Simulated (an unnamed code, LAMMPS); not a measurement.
## How settings change the result for amorphous poly(vinyl chloride) (as short chains C22Cl10H36) at 300 K (136 atoms)

One fixed geometry of amorphous poly(vinyl chloride) (as short chains C22Cl10H36) at 300 K (136 atoms) is solved on a ladder of settings. A setting counts as converged where the r.m.s. difference of forces stays under 1 % of the r.m.s. force.

Main program and level: unnamed code; Kohn-Sham DFT, PBE+D3(BJ), PAW (set soft_2), plane waves.

## Step 1: The structure

The cell holds 136 atoms: 44 C, 20 Cl and 72 H. Its edges and angles: a = 11.638 Å, b = 11.638 Å, c = 11.638 Å, α = 90.0°, β = 90.0°, γ = 90.0°. 2 poly(vinyl chloride) chains of 10 units with methyl end groups placed at random, at 1.38 g/cm³; overlaps pushed apart, then 20 ps at 800 K with MMFF94 bonds, angles, torsions, charges and radii (Halgren, J. Comput. Chem. 17, 490 (1996)) in harmonic and 12-6 forms. Snapshot after 30 ps at 300 K and fixed volume.

Limits known from the start: The network of contacts between molecules at the start is that of the classical potential that made the cell, and needn't be the one that DFT or experiment would give. The density was typed from a rule of thumb and may lie off the real one at this temperature. Only the Γ point is sampled, in a cell whose shortest periodic width is 12 Å.

## Step 2: The classical run that made the cell

A classical potential makes the cell.

This step: classical MD, MMFF94 bonds, angles, torsions, charges and radii (Halgren, J. Comput. Chem. 17, 490 (1996)) in harmonic and 12-6 forms; charges of ions scaled by 0.8 (LAMMPS 22 Jul 2025 - Update 4).

Contents of in.lmp:

```
# amorphous poly(vinyl chloride)
units real
atom_style full
boundary p p p
bond_style harmonic
angle_style harmonic
dihedral_style opls
improper_style harmonic
special_bonds lj 0 0 0.5 coul 0 0 0.75
read_data data.lmp
neigh_modify delay 0 every 1 check yes one 4000
comm_modify cutoff 12.0
timestep 0.5
thermo_style custom step time temp pe press density
thermo_modify norm yes
# push overlapping molecules apart
pair_style soft 2.6
pair_coeff * * 0.0
variable a equal ramp(1,60)
fix ad all adapt 1 pair soft a * * v_a
velocity all create 800 285759 mom yes dist gaussian
fix lim all nve/limit 0.03
fix lan all langevin 800 800 50 285760 zero yes
thermo 1000
run 3000 post no
unfix ad
pair_style lj/cut/coul/long 9.0
pair_modify mix arithmetic tail yes
pair_coeff 1 1 0.0678 3.3680   # C
pair_coeff 2 2 0.2763 3.4970   # Cl
pair_coeff 3 3 0.0216 2.5400   # H
kspace_style pppm 1.0e-4
thermo 100
minimize 1e-5 1e-3 300 3000
# [... 15 lines left out ...]
compute msd all msd com yes
thermo 7500
fix md all nvt temp 300 300 100
run 30000 post no
print "== T300: mean square displacement over the hold $(c_msd[4]:%.2f) A^2"
unfix md
uncompute msd
write_dump all custom T300.dump id type xs ys zs modify sort id
```

The run is started by

```
$ lmp -in in.lmp -log none -nocite
```

Numbers of over 12 decimals in the logs are rounded to 6 here.

The log of the run:

```text
LAMMPS (22 Jul 2025 - Update 4)
Reading data file ...
  orthogonal box = (0 0 0) to (11.63823 11.63823 11.63823)
  136 atoms
  orthogonal box = (0 0 0) to (11.63823 11.63823 11.63823)
  134 bonds
  264 angles
  378 dihedrals
WARNING: Bond/angle/dihedral extent > half of periodic box length
   Step          Time           Temp          PotEng         Press         Density
         0   0              800            0.94011814    -11740.41       1.3800011
      1000   500            652.78995      2.8452465      24325.136      1.3800011
      2000   1000           600.28588      2.5570625      31493.02       1.3800011
      3000   1500           696.97796      2.640211       26261.576      1.3800011
WARNING: Bond/angle/dihedral extent > half of periodic box length
PPPM initialization ...
  G vector (1/distance) = 0.26464616
  grid = 5 5 5
  estimated relative force accuracy = 2.3545445e-05
WARNING: Bond/angle/dihedral extent > half of periodic box length
   Step          Time           Temp          PotEng         Press         Density
      3000   1500           696.97796      4.9670829      106400.95      1.3800011
[... 17 lines left out ...]
WARNING: Bond/angle/dihedral extent > half of periodic box length
   Step          Time           Temp          PotEng         Press         Density
      2000   1000           688.92514      0.9445136      6427.5867      1.3800011
[... 5 lines left out ...]
WARNING: Bond/angle/dihedral extent > half of periodic box length
WARNING: Bond/angle/dihedral extent > half of periodic box length
   Step          Time           Temp          PotEng         Press         Density
[... 4 lines left out ...]
WARNING: Bond/angle/dihedral extent > half of periodic box length
WARNING: Bond/angle/dihedral extent > half of periodic box length
   Step          Time           Temp          PotEng         Press         Density
[... 2 lines left out ...]
     52500   51500          292.44029     -0.1944298      3218.1672      1.3800011
     60000   59000          296.28781     -0.36433107     2052.8065      1.3800011
     67500   66500          294.68761     -0.37087576     8566.5411      1.3800011
     72000   71000          334.98361     -0.25585242    -4872.3279      1.3800011
WARNING: Bond/angle/dihedral extent > half of periodic box length
== T300: mean square displacement over the hold 1.17 A^2
```

The input also reads data.lmp (atoms, bonds and types; not printed here).

## Step 3: Plane-wave single point

The first run fixes the reference, at a cutoff of 420 eV.

Contents of input.yaml:

```yaml
crystal:
  lattice:
    - [11.63823, 0.0, 0.0]
    - [0.0, 11.63823, 0.0]
    - [0.0, 0.0, 11.63823]
  atoms:
    - { symbol: C, position: [0.85877, 0.83996, 0.04314] }
    - { symbol: C, position: [0.90749, 0.7561, 0.12995] }
    - { symbol: C, position: [0.9566, 0.65325, 0.06506] }
    - { symbol: Cl, position: [0.0577, 0.58644, 0.16479] }
    - { symbol: C, position: [0.86372, 0.56628, 0.0237] }
    - { symbol: C, position: [0.9139, 0.49463, 0.92191] }
    - { symbol: Cl, position: [0.00311, 0.38191, 0.97325] }
    - { symbol: C, position: [0.82677, 0.43501, 0.83804] }
    - { symbol: C, position: [0.7442, 0.35508, 0.90516] }
    - { symbol: Cl, position: [0.60743, 0.41164, 0.91615] }
    - { symbol: C, position: [0.73712, 0.24009, 0.84168] }
    - { symbol: C, position: [0.69604, 0.1436, 0.91854] }
    - { symbol: Cl, position: [0.77026, 0.13922, 0.04822] }
    - { symbol: C, position: [0.71278, 0.02238, 0.86432] }
    - { symbol: C, position: [0.65555, 0.01107, 0.74208] }
    - { symbol: Cl, position: [0.50827, 0.0334, 0.76761] }
    - { symbol: C, position: [0.66644, 0.89274, 0.68514] }
    - { symbol: C, position: [0.77935, 0.88657, 0.61974] }
    - { symbol: Cl, position: [0.78768, 0.99807, 0.51141] }
    - { symbol: C, position: [0.78308, 0.76886, 0.5646] }
    - { symbol: C, position: [0.90053, 0.73722, 0.50991] }
    - { symbol: Cl, position: [0.99887, 0.70879, 0.62076] }
    - { symbol: C, position: [0.89518, 0.63437, 0.43062] }
    - { symbol: C, position: [0.87144, 0.51535, 0.47522] }
    - { symbol: Cl, position: [0.72185, 0.50518, 0.4586] }
    - { symbol: C, position: [0.92582, 0.42804, 0.39212] }
    - { symbol: C, position: [0.91797, 0.2977, 0.43506] }
    - { symbol: Cl, position: [0.89224, 0.28138, 0.5891] }
    - { symbol: C, position: [0.02656, 0.23141, 0.40763] }
    - { symbol: C, position: [0.02643, 0.19994, 0.28264] }
    - { symbol: Cl, position: [0.17081, 0.1956, 0.2192] }
    - { symbol: C, position: [0.96452, 0.08742, 0.25857] }
    [... 98 atom lines left out ...]
    - { symbol: H, position: [0.58062, 0.38138, 0.15719] }
    - { symbol: H, position: [0.55295, 0.42343, 0.30038] }
    - { symbol: H, position: [0.44532, 0.22397, 0.33364] }
    - { symbol: H, position: [0.65217, 0.26083, 0.40118] }
    - { symbol: H, position: [0.68786, 0.23572, 0.25789] }
    - { symbol: H, position: [0.6304, 0.11981, 0.33462] }
kpoints:
  mp_grid: { grid: [1, 1, 1] }
hamiltonian:
  xc: pbe
  dispersion: d3bj
scf:
  occupations: { method: gaussian, width: 0.025 }
output:
  forces: true
  stress: true
  populations: intrinsic
  dos:
    method: { smearing: { sigma: 0.08 } }
    de: 0.1
    projected: { site_lists: { C: [C], Cl: [Cl], H: [H] } }
  eigenvalues: true
  write_density: true
  write_potential: true
  volumetric_format: npy
  elf: true
```

The run is started by

```
$ dft run input.yaml --threads 4 --pin off --max-ram 8192MiB --backend cpu --events-out ev --progress --plain --runs-dir out
```

The log of the run:

```text
Engine: dft, aarch64-unknown-linux-gnu
Pseudopotentials: kind: paw
Pseudopotential: C, paw, valence charge 4, recommended cutoff 420 eV (normal), C.paw
Pseudopotential: Cl, paw, valence charge 7, recommended cutoff 420 eV (normal), Cl.paw
Pseudopotential: H, paw, valence charge 1, recommended cutoff 420 eV (normal), H.paw
[... 5 lines on functional and potentials left out ...]
Crystal: 136 atoms, lattice volume = 1576.380 Å³
Basis set: ecut = 420 eV, 31031 PW (Γ), exchange–correlation on 160×160×160 points (8 copies of the dense FFT grid, shifted against one another)
Bands: 330, of which v1, the nominal top of the filled ones, is band 194 counted from 1 (193 counted from 0)
Symmetry: 1 space group operations
Space group: P1 (ITA 1), of the structure as read, at distance tolerance 1.2e-4 Å
k-points: 1
[... 7 lines on functional and potentials left out ...]
Initial density: superposition of atomic densities (neutral atoms: chi_scale 0, normalization atom), corrected by the library's trained network
Initial wavefunctions: pseudopotential atomic-orbital guess
Functional: x = pbe(κ = 0.804, μ = 0.219515), c = pbe(β = 0.066725)
SCF iter   1: F=—  HF=-33803.375083 eV  |F-HF|=—  |Δ(HF+E_count)|=         —  Δρ=3.48e-3  dr2=3.06e-1  ethr=1.77e-3  ⟨swp⟩=6.0  Hψ=1491  notcnv=0  defer=40
preconditioner: auto → Resta (q_TF=auto, 2.160 Å⁻¹)  ε∞=2.6  [insulator: Δε(μ)=5.076 eV  Ē_g=14.732 eV  σ=0.025 eV  W_gap=1.00  n_scr=256 (ndim 8)  ℏωp=18.4 eV  f_vac=0.171  D(μ)=0.00/eV (n_scr^D=0)  ε∞_Penn≈2.6]
SCF iter   2: F=—  HF=-33803.325830 eV  |F-HF|=—  |Δ(HF+E_count)|=   4.93e-2  Δρ=1.61e-3  dr2=4.88e-2  ethr=7.89e-5  ⟨swp⟩=2.0  Hψ=472  notcnv=0  defer=131
SCF iter   3: F=—  HF=-33803.328219 eV  |F-HF|=—  |Δ(HF+E_count)|=   2.39e-3  Δρ=5.68e-4  dr2=8.47e-3  ethr=1.26e-5  ⟨swp⟩=2.0  Hψ=336  notcnv=0  defer=131
SCF iter   4: F=—  HF=-33803.328821 eV  |F-HF|=—  |Δ(HF+E_count)|=   6.02e-4  Δρ=1.64e-4  dr2=7.74e-4  ethr=2.18e-6  ⟨swp⟩=2.0  Hψ=356  notcnv=0  defer=131
SCF iter   5: F=—  HF=-33803.328931 eV  |F-HF|=—  |Δ(HF+E_count)|=   1.10e-4  Δρ=6.84e-5  dr2=1.02e-4  ethr=1.99e-7  ⟨swp⟩=2.0  Hψ=377  notcnv=0  defer=131
SCF iter   6: F=—  HF=-33803.328969 eV  |F-HF|=—  |Δ(HF+E_count)|=   3.83e-5  Δρ=2.32e-5  dr2=1.03e-5  ethr=2.63e-8  ⟨swp⟩=2.0  Hψ=391  notcnv=0  defer=131
SCF iter   7: F=—  HF=-33803.329141 eV  |F-HF|=—  |Δ(HF+E_count)|=   1.72e-4  Δρ=6.51e-6  dr2=7.27e-7  ethr=2.65e-9  ⟨swp⟩=2.0  Hψ=508  notcnv=0  defer=131
SCF iter   8: F=-33803.329142 eV  HF=-33803.329142 eV  |F-HF|=4.12e-9  |Δ(HF+E_count)|=   5.45e-7  Δρ=2.02e-6  dr2=8.31e-8  ethr=2.58e-11  ⟨swp⟩=20.0  Hψ=2809  notcnv=0
SCF 1 converged in 8 iterations: F = -33803.329142 eV  dr2 = 8.31e-8
  greatest PAW one-centre occupation: 0.910 electrons in one spin orbital (limit 2), on the Cl atom at site 77 (counted from 0), in its partial waves of l = 0
WARN: The input density's exchange-correlation potential varies sharply where the density is thin. Do not read a vacuum level from v_tot or v_xc, or from such a field of the output density. On a cell that repeats whose density bears no net charge and no dipole along the vacuum's axis use v_es (v_loc + v_h of the components); [...]
SCF converged after 8 iterations
Free energy (F): -33803.329142 eV
Harris-Foulkes:  -33803.329142 eV  (|F-HF|=4.12e-9)
Internal energy: -33803.329142 eV  (E = F + TS)
E sigma→0 (E₀):  -33803.329142 eV
Fermi energy:    2.313425 eV
--- Per-component energies (eV) ---
  E_band       = -2361.136255
  E_kinetic    = 8246.329156
  E_local      = -21381.375379  (includes V_loc(G=0)·N_el)
  E_nonlocal   = 1882.680478
  E_hartree    = 7540.545244
  E_xc         = -4914.708870
  E_vxc        = -5906.853843  (∫ρ·V_xc dr)
  E_paw        = -17594.149968  (= ΣΔE_a)
  E_vpaw       = -282.912447  (= ΣTr[D̂ρ^β])
  E_aug_tail   = -0.097801  (compensation charges beyond the density's cutoff)
  E_ewald      = -7572.983717
  E_disp       = -9.568285  (pairwise vdW)
  E_smearing   = -0.000000  (= −TS)
  E_closure    = 0.000000  (closes the sum)
  Σ components = -33803.329142   (vs F -33803.329142, Δ=0.00e0)
--- Forces (eV/Å), atoms counted from 1 ---
  atom   1  C     -1.36934649    -1.22864540     0.65731811
  atom   2  C      1.62290696     0.47024348     0.51328985
  atom   3  C     -0.12771304     0.36483096    -0.19309772
  atom   4  Cl     0.15773197    -0.31552563    -0.24311925
  atom   5  C      1.97369590     0.06044652    -0.49855186
  atom   6  C     -2.07064035    -1.65669230     1.16458453
  atom   7  Cl     0.53509691    -1.07225264     0.65054006
  atom   8  C      0.30834498     2.45621427     0.39256684
  atom   9  C      1.68770554     0.24181464    -0.96623006
  atom  10  Cl    -1.77406742     0.89795946     0.13123616
  atom  11  C      2.21821022    -0.21098299     2.11013240
  atom  12  C     -1.85054432    -1.35265375    -1.46470968
  atom  13  Cl     0.54812979     0.19704697     0.99441339
  atom  14  C      0.96069084     0.22960533    -0.38839100
[...]
atom 135  H      1.41942839     0.06586311    -1.00490061
  atom 136  H      0.52147356    -1.14631682     0.51352810
  max |Σ_I F_I| component: 3.06e-4 eV/Å
--- Stress (GPa, compression-positive) ---
        1.953850      -0.456778      -0.285159
       -0.456778       1.627436      -0.862905
       -0.285160      -0.862904       1.460754
  P = ⅓ Tr σ = 1.6807 GPa (16.807 kbar)
--- Band table (eV) ---
  k-point 0: bands = ["-16.6380", "-16.4896", "-16.4090", "-16.2769", [... 314 levels ...], "11.1273", "11.1411", "11.1463", "11.2008", "11.2508", "11.2965", "11.3300", "11.3722", "11.3915", "11.4189", "11.4667", "11.5045"]
--- intrinsic populations: 136 sites ---
  site symbol       q [e]
     0      C      4.5162
     1      C      4.2906
     2      C      4.0772
[...]
135      H      0.8096
  spilling = 0.000000 (of n_electrons = 388.000000)
```

It took 18 s on 4 threads of Arm Neoverse V2, shared host; peak memory 1.8 GiB; 68 s of CPU time.

The program notes that the exchange-correlation potential is rough where the density is thin.

Read from the output:

```yaml
free_energy: -33803.3291 eV
free_energy_per_atom: -248.5539 eV/atom
scf_cycles: 8
pressure: 1.681 GPa
r_m_s_force_component: 0.8649 eV/Å
longest_force: 4.525 eV/Å
fermi_energy: 2.313 eV
spacing_of_highest_filled_and_lowest_empty_level: 5.019 eV
```

The r.m.s. force component of 0.86 eV/Å and the pressure of 1.7 GPa set the scale for the differences below.

## Step 4: Functional revPBE+D3(BJ)

This functional strengthens the gradient correction of exchange, which tends to weaken binding against PBE. Besides, the parameters of the dispersion term change with the functional.

This step: Kohn-Sham DFT, revPBE+D3(BJ), PAW (set soft_2), plane waves (unnamed code).

input.yaml, the sections that differ from step 3:

```yaml
hamiltonian:
  xc: revpbe
  dispersion: d3bj
output:
  forces: true
  stress: true
  populations: intrinsic
  dos:
    method: { smearing: { sigma: 0.1 } }
    de: 0.1
    projected: { site_lists: { C: [C], Cl: [Cl], H: [H] } }
  eigenvalues: true
# crystal, kpoints, scf: as in step 3
```

The log of the run:

```text
[...]
Crystal: 136 atoms, lattice volume = 1576.380 Å³
Basis set: ecut = 420 eV, 31031 PW (Γ), exchange–correlation on 160×160×160 points (8 copies of the dense FFT grid, shifted against one another)
Bands: 330, of which v1, the nominal top of the filled ones, is band 194 counted from 1 (193 counted from 0)
Symmetry: 1 space group operations
[...]
k-points: 1
[...]
SCF iter   1: F=—  HF=-33915.038561 eV  |F-HF|=—  |Δ(HF+E_count)|=         —  Δρ=5.05e-3  dr2=4.44e-1  ethr=1.77e-3  ⟨swp⟩=6.0  Hψ=1496  notcnv=0  defer=54
[...]
SCF iter   8: F=—  HF=-33915.012463 eV  |F-HF|=—  |Δ(HF+E_count)|=   1.15e-6  Δρ=2.29e-6  dr2=1.04e-7  ethr=2.58e-11  ⟨swp⟩=15.0  Hψ=2193  notcnv=0
SCF iter   9: F=-33915.012463 eV  HF=-33915.012463 eV  |F-HF|=4.95e-10  |Δ(HF+E_count)|=   5.44e-8  Δρ=7.75e-7  dr2=1.13e-8  ethr=2.58e-11  ⟨swp⟩=4.0  Hψ=852  notcnv=0
SCF 1 converged in 9 iterations: F = -33915.012463 eV  dr2 = 1.13e-8
[...]
SCF converged after 9 iterations
Free energy (F): -33915.012463 eV
[...]
Internal energy: -33915.012463 eV  (E = F + TS)
E sigma→0 (E₀):  -33915.012463 eV
Fermi energy:    2.441404 eV
[...]
Σ components = -33915.012463   (vs F -33915.012463, Δ=0.00e0)
--- Forces (eV/Å), atoms counted from 1 ---
  atom   1  C     -1.41386588    -1.13989191     0.57140758
  atom   2  C      1.62202517     0.49929166     0.69624743
  atom   3  C     -0.02700156     0.38168939    -0.29512737
  atom   4  Cl     0.21884134    -0.35715400    -0.19804640
[...]
atom 136  H      0.52993399    -1.12037960     0.51564217
  max |Σ_I F_I| component: 1.32e-4 eV/Å
--- Stress (GPa, compression-positive) ---
        2.131247      -0.508330      -0.268055
       -0.508330       1.988782      -0.881324
       -0.268055      -0.881323       1.690928
  P = ⅓ Tr σ = 1.9370 GPa (19.370 kbar)
--- Band table (eV) ---
[...]
--- intrinsic populations: 136 sites ---
  site symbol       q [e]
     0      C      4.5096
     1      C      4.2873
     2      C      4.0759
[...]
135      H      0.8112
  spilling = -0.000000 (of n_electrons = 388.000000)
```

Elapsed: 19 s, on 4 threads; peak memory 1.8 GiB; 72 s of CPU time.

Forces differ from the reference by 63 meV/Å r.m.s., 7.3 % of their size; the pressure by +0.26 GPa and the gap by +0.084 eV.

[end of part 1 of 3]

[Logs are printed without paths, hosts, clocks, repeated set-up lines and the standing remarks that a program may print on its own settings, such as how far it seeks lower states.]

[Hosts, paths, dates, database ids (printed as entryN), source tags and the programs' standing remarks are cut or masked in the printed files.]

[The MMFF94 radii named for the starting cell were scaled by 0.96; in molecules described by MMFF94, hydrogen bound to N, O or S took a small fixed 12-6 site in their place.]
